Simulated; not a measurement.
# Monolayer Bi2Te3, strain +1 %: surface electronic structure

How far below the vacuum do the levels of monolayer Bi2Te3, strain +1 % lie, and where along the normal do they sit? Spin–orbit coupling is left out of the bands unless a step names it.

Method: DFT, PBEsol, plane-wave PAW, scalar-relativistic; PAW set soft_1.

### 1. Set-up

The cell holds 5 atoms: 3 Te and 2 Bi. Its edges and angles: a = 4.430 Å, b = 4.430 Å, c = 22.553 Å, α = 90.0°, β = 90.0°, γ = 120.0°. It derives from Bi2Te3. How the cell was made: sheets cut from a layered crystal; 1 sheet; biaxial strain (%): 1. Regions: L1, 1 atom (1 Te); L2, 1 atom (1 Bi); L3, 1 atom (1 Te); rest, 2 atoms (1 Bi and 1 Te). Vacuum lies along c.

### 2. Relaxation

The cut or typed positions aren't at rest, and spectra shift with geometry, so the relaxation comes first. A dispersion term is on.

The input, input.yaml:

```yaml
crystal:
  lattice:
    - [4.42986, 0.0, 0.0]
    - [-2.21493, 3.8363712952, 0.0]
    - [0.0, 0.0, 22.5530903334]
  atoms:
    - { symbol: Te, position: [0.333333333, 0.666666667, 0.667451339] }
    - { symbol: Bi, position: [0.0, 0.0, 0.590148769] }
    - { symbol: Te, position: [0.666666667, 0.333333333, 0.5] }
    - { symbol: Bi, position: [0.333333333, 0.666666667, 0.409851231] }
    - { symbol: Te, position: [0.0, 0.0, 0.332548661] }
kpoints:
  mp_grid: { grid: [6, 6, 1] }
scf:
  occupations: { method: fermi_dirac, width: 0.02 }
  n_extra_bands: 8
hamiltonian:
  xc: pbesol
  pseudopotentials: { kind: paw, paw: { folder: soft_1 }, xc_functional: pbe }
  dispersion: d3bj
output:
  forces: true
  write_potential: true
  volumetric_format: []
relax:
  f_tol: 0.03
  max_steps: 45
```

Run with:

```
> dft run input.yaml --threads 4 --pin off --max-ram 11264MiB --backend cpu --events-out ev --progress --plain --runs-dir out
```

Numbers of over 12 decimals in the logs are rounded to 6 here.

The log of the run:

```text
scf.n_extra_bands = 8 over 39 filled bands (N_el = 78.0): the run solves 47 bands
Engine: dft, aarch64-unknown-linux-gnu
Pseudopotentials: kind: paw
Pseudopotential: Te, paw, valence charge 16, recommended cutoff 420 eV (normal), soft_1/Te.paw
Pseudopotential: Bi, paw, valence charge 15, recommended cutoff 420 eV (normal), soft_1/Bi.paw
Functional definition: PBEsol
  exchange = pbesol_x
  correlation = pbesol_c
Crystal: 5 atoms, lattice volume = 383.280 Å³
Basis set: ecut = 420 eV, 7557 PW (Γ), exchange–correlation on 60×60×320 points (8 copies of the dense FFT grid, shifted against one another)
Bands: 47, of which v1, the nominal top of the filled ones, is band 39 counted from 1 (38 counted from 0)
Symmetry: 12 space group operations
Space group: P-3m1 (ITA 164), of the structure as read, at distance tolerance 7.3e-5 Å
k-points: 7 of 36
Non-local potential: Te, projectors of the file, l = 0: 2, l = 1: 2, l = 2: 2, l = 3: 1
Non-local potential: Bi, projectors of the file, l = 0: 2, l = 1: 2, l = 2: 2, l = 3: 1
PAW form: soft (Blöchl's): semilocal exchange-correlation on the pseudo side does not see the compensation charge
PAW frozen core: Te, regenerated for the run's functional, and the local potential with it (the file was generated under x = pbe(κ = 0.804, μ = 0.219515), c = pbe(β = 0.066725))
PAW frozen core: Bi, regenerated for the run's functional, and the local potential with it (the file was generated under x = pbe(κ = 0.804, μ = 0.219515), c = pbe(β = 0.066725))
PAW one-centre angular grid: Te, 590 points (default); XC on 64 Gauss nodes
PAW one-centre angular grid: Bi, 590 points (default); XC on 64 Gauss nodes
Initial density: superposition of atomic densities (neutral atoms: chi_scale 0, normalization atom)
Initial wavefunctions: pseudopotential atomic-orbital guess
Functional: x = pbesol(κ = 0.804, μ = 0.123457), c = pbesol(β = 0.046)
iter 1 solved again at ethr=2.09e-3 eV; its pass at ethr=3.10e-3 eV (dr2=1.63e0 eV) is discarded
SCF iter   1: F=—  HF=-45196.581453 eV  |F-HF|=—  |Δ(HF+E_count)|=         —  Δρ=1.28e-2  dr2=1.59e0  ethr=2.09e-3  ⟨swp⟩=1.1  Hψ=2050  notcnv=0
preconditioner: auto → Resta (q_TF=auto, 2.092 Å⁻¹)  ε∞=2.5  [insulator: Δε(μ)=1.204 eV  Ē_g=8.293 eV  σ=0.020 eV  W_gap=1.00  n_scr=68 (ndim 8)  ℏωp=10.0 eV  f_vac=0.516  D(μ)=0.00/eV (n_scr^D=0)  ε∞_Penn≈2.5  vacuum switching on, ρ_ref=5.0e-3 e/Å³]
SCF iter   2: F=—  HF=-45196.307343 eV  |F-HF|=—  |Δ(HF+E_count)|=   2.74e-1  Δρ=5.95e-3  dr2=7.59e-1  ethr=2.04e-3  ⟨swp⟩=4.1  Hψ=549  notcnv=0  defer=1
SCF iter   3: F=—  HF=-45196.268373 eV  |F-HF|=—  |Δ(HF+E_count)|=   3.90e-2  Δρ=4.41e-3  dr2=3.91e-1  ethr=9.74e-4  ⟨swp⟩=3.0  Hψ=474  notcnv=0  defer=10
SCF iter   4: F=—  HF=-45196.227785 eV  |F-HF|=—  |Δ(HF+E_count)|=   4.06e-2  Δρ=1.80e-3  dr2=1.35e-2  ethr=5.02e-4  ⟨swp⟩=2.9  Hψ=397  notcnv=0  defer=11
SCF iter   5: F=—  HF=-45196.228141 eV  |F-HF|=—  |Δ(HF+E_count)|=   3.56e-4  Δρ=3.57e-4  dr2=7.43e-4  ethr=1.73e-5  ⟨swp⟩=2.1  Hψ=436  notcnv=0  defer=11
SCF iter   6: F=—  HF=-45196.228301 eV  |F-HF|=—  |Δ(HF+E_count)|=   1.60e-4  Δρ=8.57e-5  dr2=3.13e-5  ethr=9.53e-7  ⟨swp⟩=2.1  Hψ=416  notcnv=0  defer=11
SCF iter   7: F=-45196.228325 eV  HF=-45196.228324 eV  |F-HF|=1.69e-6  |Δ(HF+E_count)|=   2.27e-5  Δρ=1.85e-5  dr2=2.42e-6  ethr=2.88e-8  ⟨swp⟩=11.9  Hψ=3016  notcnv=0
SCF 1 converged in 7 iterations: F = -45196.228325 eV  dr2 = 2.42e-6
  greatest PAW one-centre occupation: 0.998 electrons in one spin orbital (limit 2), on the Te atom at site 4 (counted from 0), in its partial waves of l = 2
relax step   1: F+E_penalty+E_count = -45196.22832539 eV  Δ(F+E_penalty+E_count) = +0.000e0 eV  max|allowed force component| = 4.652e-1 eV/Å  Δτ_max = 0.0000 Å  (7 SCF iters, dr2 threshold 2.25e-5 eV, accepted)
Initial density: handed on by an earlier stage of this run
Initial wavefunctions: those handed on with the density
iter 1 solved again at ethr=2.96e-5 eV; its pass at ethr=3.10e-3 eV (dr2=2.31e-2 eV) is discarded
SCF iter   1: F=—  HF=-45196.287118 eV  |F-HF|=—  |Δ(HF+E_count)|=         —  Δρ=2.99e-3  dr2=2.34e-2  ethr=2.96e-5  ⟨swp⟩=2.7  Hψ=1548  notcnv=0  defer=13
preconditioner: auto → Resta (q_TF=auto, 2.092 Å⁻¹)  ε∞=2.4  [insulator: Δε(μ)=0.716 eV  Ē_g=8.406 eV  σ=0.020 eV  W_gap=1.00  n_scr=68 (ndim 8)  ℏωp=10.0 eV  f_vac=0.538  D(μ)=0.00/eV (n_scr^D=0)  ε∞_Penn≈2.4  vacuum switching on, ρ_ref=5.1e-3 e/Å³]
SCF iter   2: F=—  HF=-45196.284264 eV  |F-HF|=—  |Δ(HF+E_count)|=   2.85e-3  Δρ=1.55e-3  dr2=6.23e-3  ethr=2.96e-5  ⟨swp⟩=2.1  Hψ=379  notcnv=0  defer=13
SCF iter   3: F=—  HF=-45196.285494 eV  |F-HF|=—  |Δ(HF+E_count)|=   1.23e-3  Δρ=6.84e-4  dr2=1.48e-2  ethr=7.98e-6  ⟨swp⟩=3.4  Hψ=618  notcnv=0  defer=13
SCF iter   4: F=—  HF=-45196.284018 eV  |F-HF|=—  |Δ(HF+E_count)|=   1.48e-3  Δρ=1.21e-4  dr2=2.85e-4  ethr=7.98e-6  ⟨swp⟩=2.7  Hψ=430  notcnv=0  defer=13
SCF iter   5: F=-45196.284011 eV  HF=-45196.284008 eV  |F-HF|=2.92e-6  |Δ(HF+E_count)|=   9.64e-6  Δρ=4.17e-5  dr2=9.03e-6  ethr=1.73e-8  ⟨swp⟩=11.0  Hψ=2871  notcnv=0
SCF 2 converged in 5 iterations: F = -45196.284011 eV  dr2 = 9.03e-6
  Residual-converged pass: ⟨swp⟩=1.0  Hψ=357  notcnv=0  max |occ|·‖R‖ = 7.0e-9 eV (tolerance 1.0e-8 eV)  dr2=9.03e-6  dr2_onsite=2.11e-7  max |Δocc| = 2.1e-17
relax step   2: F+E_penalty+E_count = -45196.28401110 eV  Δ(F+E_penalty+E_count) = -5.569e-2 eV  max|allowed force component| = 2.231e-1 eV/Å  Δτ_max = 0.1949 Å  (5 SCF iters, dr2 threshold 1.35e-5 eV, accepted)
SCF iter   1: F=—  HF=-45196.292978 eV  |F-HF|=—  |Δ(HF+E_count)|=         —  Δρ=6.67e-4  dr2=4.20e-3  ethr=1.20e-5  ⟨swp⟩=5.6  Hψ=941  notcnv=0  defer=13
preconditioner: auto → Resta (q_TF=auto, 2.092 Å⁻¹)  ε∞=2.4  [insulator: Δε(μ)=0.771 eV  Ē_g=8.352 eV  σ=0.020 eV  W_gap=1.00  n_scr=68 (ndim 8)  ℏωp=10.0 eV  f_vac=0.534  D(μ)=0.00/eV (n_scr^D=0)  ε∞_Penn≈2.4  vacuum switching on, ρ_ref=5.1e-3 e/Å³]
SCF iter   2: F=—  HF=-45196.292743 eV  |F-HF|=—  |Δ(HF+E_count)|=   2.35e-4  Δρ=4.06e-4  dr2=3.65e-3  ethr=5.38e-6  ⟨swp⟩=2.4  Hψ=463  notcnv=0  defer=13
SCF iter   3: F=—  HF=-45196.292376 eV  |F-HF|=—  |Δ(HF+E_count)|=   3.66e-4  Δρ=2.69e-4  dr2=3.51e-4  ethr=4.69e-6  ⟨swp⟩=2.0  Hψ=353  notcnv=0  defer=13
SCF iter   4: F=—  HF=-45196.292445 eV  |F-HF|=—  |Δ(HF+E_count)|=   6.80e-5  Δρ=6.28e-5  dr2=1.41e-5  ethr=4.50e-7  ⟨swp⟩=2.0  Hψ=390  notcnv=0  defer=13
SCF iter   5: F=-45196.292444 eV  HF=-45196.292444 eV  |F-HF|=1.62e-7  |Δ(HF+E_count)|=   6.47e-7  Δρ=1.21e-5  dr2=7.07e-7  ethr=3.99e-9  ⟨swp⟩=11.6  Hψ=2988  notcnv=0
SCF 3 converged in 5 iterations: F = -45196.292444 eV  dr2 = 7.07e-7
relax step   3: F+E_penalty+E_count = -45196.29244402 eV  Δ(F+E_penalty+E_count) = -8.433e-3 eV  max|allowed force component| = 8.207e-3 eV/Å  Δτ_max = 0.0421 Å  (5 SCF iters, dr2 threshold 3.11e-6 eV, accepted)
iter 1 solved again at ethr=9.06e-10 eV; its pass at ethr=3.10e-3 eV (dr2=7.07e-7 eV) is discarded
SCF iter   1: F=—  HF=-45196.292442 eV  |F-HF|=—  |Δ(HF+E_count)|=         —  Δρ=1.21e-5  dr2=7.07e-7  ethr=9.06e-10  ⟨swp⟩=1.0  Hψ=826  notcnv=0  defer=13
preconditioner: auto → Resta (q_TF=auto, 2.092 Å⁻¹)  ε∞=2.4  [insulator: Δε(μ)=0.772 eV  Ē_g=8.354 eV  σ=0.020 eV  W_gap=1.00  n_scr=68 (ndim 8)  ℏωp=10.0 eV  f_vac=0.534  D(μ)=0.00/eV (n_scr^D=0)  ε∞_Penn≈2.4  vacuum switching on, ρ_ref=5.1e-3 e/Å³]
SCF iter   2: F=—  HF=-45196.292444 eV  |F-HF|=—  |Δ(HF+E_count)|=   2.44e-6  Δρ=6.87e-6  dr2=3.25e-7  ethr=9.06e-10  ⟨swp⟩=1.4  Hψ=321  notcnv=0  defer=13
SCF iter   3: F=—  HF=-45196.292444 eV  |F-HF|=—  |Δ(HF+E_count)|=   1.22e-7  Δρ=4.19e-6  dr2=4.01e-7  ethr=4.17e-10  ⟨swp⟩=2.0  Hψ=365  notcnv=0  defer=13
SCF iter   4: F=-45196.292444 eV  HF=-45196.292444 eV  |F-HF|=5.54e-9  |Δ(HF+E_count)|=   4.49e-9  Δρ=7.81e-7  dr2=1.05e-8  ethr=1.28e-10  ⟨swp⟩=8.3  Hψ=2199  notcnv=0
SCF 4 converged in 4 iterations: F = -45196.292444 eV  dr2 = 1.05e-8
relax step   4: F+E_penalty+E_count = -45196.29244412 eV  Δ(F+E_penalty+E_count) = -9.953e-8 eV  max|allowed force component| = 8.233e-3 eV/Å  Δτ_max = 0.0000 Å  (4 SCF iters, accepted)
NSCF: frozen V_eff on 7 k-points
the band table was solved once a step of the walk had ended and its energy, with any forces and stress, was formed, with the checks that follow a solve (1714 applications of the Hamiltonian). They found nothing against the state; the energy, forces and stress were not computed again (output.eigenvalues in the input reference)
WARN: The output density's exchange-correlation potential varies sharply where the density is thin. Do not read a vacuum level from v_tot or v_xc, or from such a field of the output density. On a cell that repeats whose density bears no net charge and no dipole along the vacuum's axis use v_es (v_loc + v_h of the components); under efield.dipole_correction with no amplitude use v_es + v_field, which holds any externa [...]
SCF converged after 4 iterations
Free energy (F): -45196.292444 eV
Harris-Foulkes:  -45196.292444 eV  (|F-HF|=5.54e-9)
Internal energy: -45196.292444 eV  (E = F + TS)
E sigma→0 (E₀):  -45196.292444 eV
Fermi energy:    1.046005 eV
--- Per-component energies (eV) ---
  E_band       = -1608.661233
  E_kinetic    = 1022.055333
  E_local      = -50189.742846  (includes V_loc(G=0)·N_el)
  E_nonlocal   = 1026.773156
  E_hartree    = 24438.060551
  E_xc         = -666.036142
  E_vxc        = -567.935919  (∫ρ·V_xc dr)
  E_paw        = -34796.723963  (= ΣΔE_a)
  E_vpaw       = -1775.917047  (= ΣTr[D̂ρ^β])
  E_aug_tail   = 0.000654  (compensation charges beyond the density's cutoff)
  E_ewald      = 13969.665073
  E_disp       = -1.648283  (pairwise vdW)
  E_core_change = 1.304022  (= ΣΔE_core)
  E_smearing   = -0.000000  (= −TS)
  E_closure    = -0.000000  (closes the sum)
  Σ components = -45196.292444   (vs F -45196.292444, Δ=0.00e0)
--- Forces (eV/Å), atoms counted from 1 ---
  atom   1  Te     0.00000000     0.00000000    -0.00823318
  atom   2  Bi     0.00000000    -0.00000000    -0.00518717
  atom   3  Te     0.00000000     0.00000000    -0.00000000
  atom   4  Bi    -0.00000000     0.00000000     0.00518717
  atom   5  Te     0.00000000    -0.00000000     0.00823318
  max |Σ_I F_I| component: 9.25e-18 eV/Å
--- Band table (eV; the first three rows and the last of 7) ---
  k-point 0: bands = [... 35 lower, -0.0330, 0.1228, 0.2351, 0.2351, 1.4142, 2.1588, 2.1588, 2.8681, ... 4 higher]
  k-point 1: bands = [... 35 lower, -0.3998, 0.2277, 0.3375, 0.6420, 1.9906, 2.5464, 2.7157, 3.2589, ... 4 higher]
  k-point 2: bands = [... 35 lower, -0.8587, -0.1034, 0.2226, 0.2921, 2.2296, 2.9467, 3.2617, 3.9157, ... 4 higher]
  k-point 6: bands = [... 35 lower, -1.4889, -0.3235, 0.3904, 0.3904, 2.8863, 3.3829, 3.3829, 4.7908, ... 4 higher]
--- Relaxed structure (4 steps of the walk, 4 accepted, 0 SCFs on fresh bases) ---
  F+E_penalty+E_count = -45196.29244412 eV   max|allowed force component| = 8.233e-3 eV/Å
  atoms:
    - { symbol: Te, position: [0.333333, 0.666667, 0.660676] }
    - { symbol: Bi, position: [-4.255854926092638e-17, -1.7023419709540433e-17, 0.586677] }
    - { symbol: Te, position: [0.666667, 0.333333, 0.5] }
    - { symbol: Bi, position: [0.333333, 0.666667, 0.413323] }
    - { symbol: Te, position: [-4.255854926092638e-17, -1.702341970954043e-17, 0.339324] }
```

Wall time 6.1 s (4 threads of Arm Neoverse V2, shared host); peak memory 0.78 GiB.

Relaxation path:

| step | energy less that of the first step (eV) | largest force component (eV/Å) |
| --- | --- | --- |
| 1 | 0.0000 | 0.4652 |
| 2 | -0.0557 | 0.2231 |
| 3 | -0.0641 | 0.0082 |
| 4 | -0.0641 | 0.0082 |

Forces are held to the 12 operations that the run works with; a distortion that breaks them can't arise in this run.

The atoms that moved most (Å):

```
atom     dx     dy      dz  length
 Te1  0.000  0.000  -0.153   0.153
 Te5  0.000  0.000   0.153   0.153
 Bi4  0.000  0.000   0.078   0.078
 Bi2  0.000  0.000  -0.078   0.078
```

The relaxed structure:

```xyz
5
Lattice="4.4299 0.0000 0.0000 -2.2149 3.8364 0.0000 0.0000 0.0000 22.5531" Properties=species:S:1:pos:R:3
Te    0.0000    2.5576   14.9003
Bi    0.0000    0.0000   13.2314
Te    2.2149    1.2788   11.2765
Bi    0.0000    2.5576    9.3217
Te    0.0000    0.0000    7.6528
```

Numbers from this step:

```yaml
free_energy: -45196.2924 eV
fermi_energy: 1.046 eV
symmetry_operations: 12
gap_on_the_k_mesh: 0.7722 eV
ionisation_potential_upper_face: 5.567 eV
upper_vacuum_level_less_the_lowest_empty_level_kohn_sham_affinity: 4.795 eV
ionisation_potential_lower_face: 5.567 eV
```

The relaxation ends 13 meV an atom lower, with a largest force component of 0.0082 eV/Å.

### 3. Bands by layer

The main run: bands along the zone's path, the projected DOS and the planar potential.

The input, input.yaml:

```yaml
crystal:
  lattice:
    - [4.42986, 0.0, 0.0]
    - [-2.21493, 3.8363712952, 0.0]
    - [0.0, 0.0, 22.5530903334]
  atoms:
    - { symbol: Te, position: [0.3333333333, 0.6666666667, 0.6606755981] }
    - { symbol: Bi, position: [0.0, 0.0, 0.5866770027] }
    - { symbol: Te, position: [0.6666666667, 0.3333333333, 0.5] }
    - { symbol: Bi, position: [0.3333333333, 0.6666666667, 0.4133229973] }
    - { symbol: Te, position: [0.0, 0.0, 0.3393244019] }
kpoints:
  mp_grid: { grid: [6, 6, 1] }
scf:
  occupations: { method: fermi_dirac, width: 0.02 }
  n_extra_bands: 11
hamiltonian:
  xc: pbesol
  pseudopotentials: { kind: paw, paw: { folder: soft_1 }, xc_functional: pbe }
output:
  forces: true
  write_potential: true
  volumetric_format: []
  dos:
    projected: true
    de: 0.05
    e_range: [-30, 12]
    method: { smearing: { sigma: 0.12, scheme: gaussian } }
  eigenstates:
    kpoints:
      - [0.33333333, 0.33333333, 0.0]
      - [0.31666667, 0.31666667, 0.0]
      - [0.3, 0.3, 0.0]
      - [0.28333333, 0.28333333, 0.0]
      - [0.26666667, 0.26666667, 0.0]
      - [0.25, 0.25, 0.0]
      # [... 40 more points ...]
      - [0.36666667, 0.26666667, 0.0]
      - [0.35, 0.3, 0.0]
    e_range: [-8.0, 6.0]
    unfold:
      supercell_matrix: [[1, 0, 0], [0, 1, 0], [0, 0, 1]]
      layers:
        axis: 3
        edges: [0.161965, 0.441168, 0.441268, 0.558731, 0.558831, 0.838035]
```

The log of the run:

```text
[...]
Crystal: 5 atoms, lattice volume = 383.280 Å³
Basis set: ecut = 420 eV, 7557 PW (Γ), exchange–correlation on 60×60×320 points (8 copies of the dense FFT grid, shifted against one another)
Bands: 50, of which v1, the nominal top of the filled ones, is band 39 counted from 1 (38 counted from 0)
Symmetry: 12 space group operations
[...]
k-points: 7 of 36
[...]
SCF iter   8: F=-45194.644161 eV  HF=-45194.644161 eV  |F-HF|=5.18e-8  |Δ(HF+E_count)|=   1.19e-6  Δρ=3.85e-6  dr2=8.46e-8  ethr=1.28e-10  ⟨swp⟩=19.9  Hψ=3178  notcnv=0
SCF 1 converged in 8 iterations: F = -45194.644161 eV  dr2 = 8.46e-8
[...]
NSCF: frozen V_eff on 48 k-points
[...]
SCF converged after 8 iterations
Free energy (F): -45194.644161 eV
[...]
Internal energy: -45194.644161 eV  (E = F + TS)
E sigma→0 (E₀):  -45194.644161 eV
Fermi energy:    1.045824 eV
[...]
--- Forces (eV/Å), atoms counted from 1 ---
  atom   1  Te    -0.00000000     0.00000000     0.08480785
  atom   2  Bi     0.00000000    -0.00000000     0.06528710
  atom   3  Te     0.00000000     0.00000000     0.00000000
  atom   4  Bi     0.00000000     0.00000000    -0.06528710
  atom   5  Te     0.00000000    -0.00000000    -0.08480785
  max |Σ_I F_I| component: 2.78e-17 eV/Å
--- Band table (eV; the first three rows and the last of 7) ---
  k-point 0: bands = [... 35 lower, -0.0331, 0.1226, 0.2350, 0.2350, 1.4140, 2.1587, 2.1587, 2.8679, ... 7 higher]
  k-point 1: bands = [... 35 lower, -0.4000, 0.2275, 0.3373, 0.6418, 1.9905, 2.5462, 2.7155, 3.2587, ... 7 higher]
  k-point 2: bands = [... 35 lower, -0.8589, -0.1036, 0.2224, 0.2919, 2.2294, 2.9465, 3.2615, 3.9155, ... 7 higher]
  k-point 6: bands = [... 35 lower, -1.4890, -0.3237, 0.3902, 0.3902, 2.8861, 3.3827, 3.3827, 4.7906, ... 7 higher]
```

Wall time 13 s (4 threads); peak memory 0.97 GiB; 50 s of CPU time.

Numbers from this step:

| Quantity | Value |
| --- | --- |
| free energy | -45194.6442 eV |
| zero of energy | valence-band maximum |
| share of occupied states in no projected shell | 0.0041 of the occupied states in the window |
| ionisation potential, upper face | 5.526 eV |
| ionisation potential, lower face | 5.526 eV |
| gap on the path | 0.731 eV |

A(k,E), total over k along the path and E. Zero: valence-band maximum.

Values in eV⁻¹, 12 rows by 16 columns, each cell a mean:
```
1.7 2.3 2.2 1.9 2.3 1.9 1.6 1.8 1.9 1.1 0.7 1.0 1.1 1.1 1.7 1.7
1.3 1.5 2.0 1.8 1.0 0.1 0.1 0.1 0.4 1.7 2.3 2.3 2.4 2.7 2.0 1.4
2.0 1.9 1.6 2.3 1.9 2.6 2.0 2.5 2.5 2.2 1.9 1.7 1.6 1.0 1.9 2.1
0.7 0.8 1.6 1.6 2.5 2.4 2.3 2.1 2.4 2.0 1.6 1.3 1.3 1.9 1.0 0.7
0.1 0.1 0.1 0.1 0.3 0.6 1.0 1.0 0.5 0.2 0.1 0.1 0.1 0.1 0.1 0.1
2.1 2.7 2.6 2.6 2.9 3.4 4.1 3.3 2.8 2.5 2.6 2.4 2.5 2.5 2.6 2.2
0.9 1.0 1.1 1.8 3.0 3.9 4.0 4.4 4.1 2.3 2.0 1.8 1.6 1.2 0.5 0.8
2.4 2.2 2.6 2.2 2.1 0.7 0.1 0.3 1.4 2.7 2.7 2.9 3.2 2.4 2.5 2.5
2.6 2.4 1.9 1.6 0.2 0.0 0.0 0.0 0.1 0.8 0.9 0.4 0.3 1.1 2.1 2.5
0.2 0.1 0.1 0.0 0.0 0.0 0.0 0.0 0.0 0.0 0.1 0.8 0.8 0.9 0.7 0.3
0.0 0.0 0.0 0.0 0.0 0.0 0.0 0.0 0.0 0.0 0.0 0.0 0.0 0.0 0.0 0.0
0.0 0.0 0.0 0.0 0.0 0.1 0.5 0.2 0.0 0.0 0.0 0.0 0.0 0.0 0.0 0.0
```
Columns: k along the path (Å⁻¹) from 0 to 2.24; rows upwards: E (eV) from -7.30 to 5.49.

(Part 1 of 2 ends here.)

[Logs are printed without paths, hosts, clocks, repeated set-up lines and the standing remarks that a program may print on its own settings, such as how far it seeks lower states.]

[Hosts, paths, dates, database ids (printed as entryN), source tags and the programs' standing remarks are cut or masked in the printed files.]

[Maps of the electrostatic potential energy from the program leave out the sawtooth potential of an applied field or a dipole correction, so their vacuum need not be flat; work functions include it.]
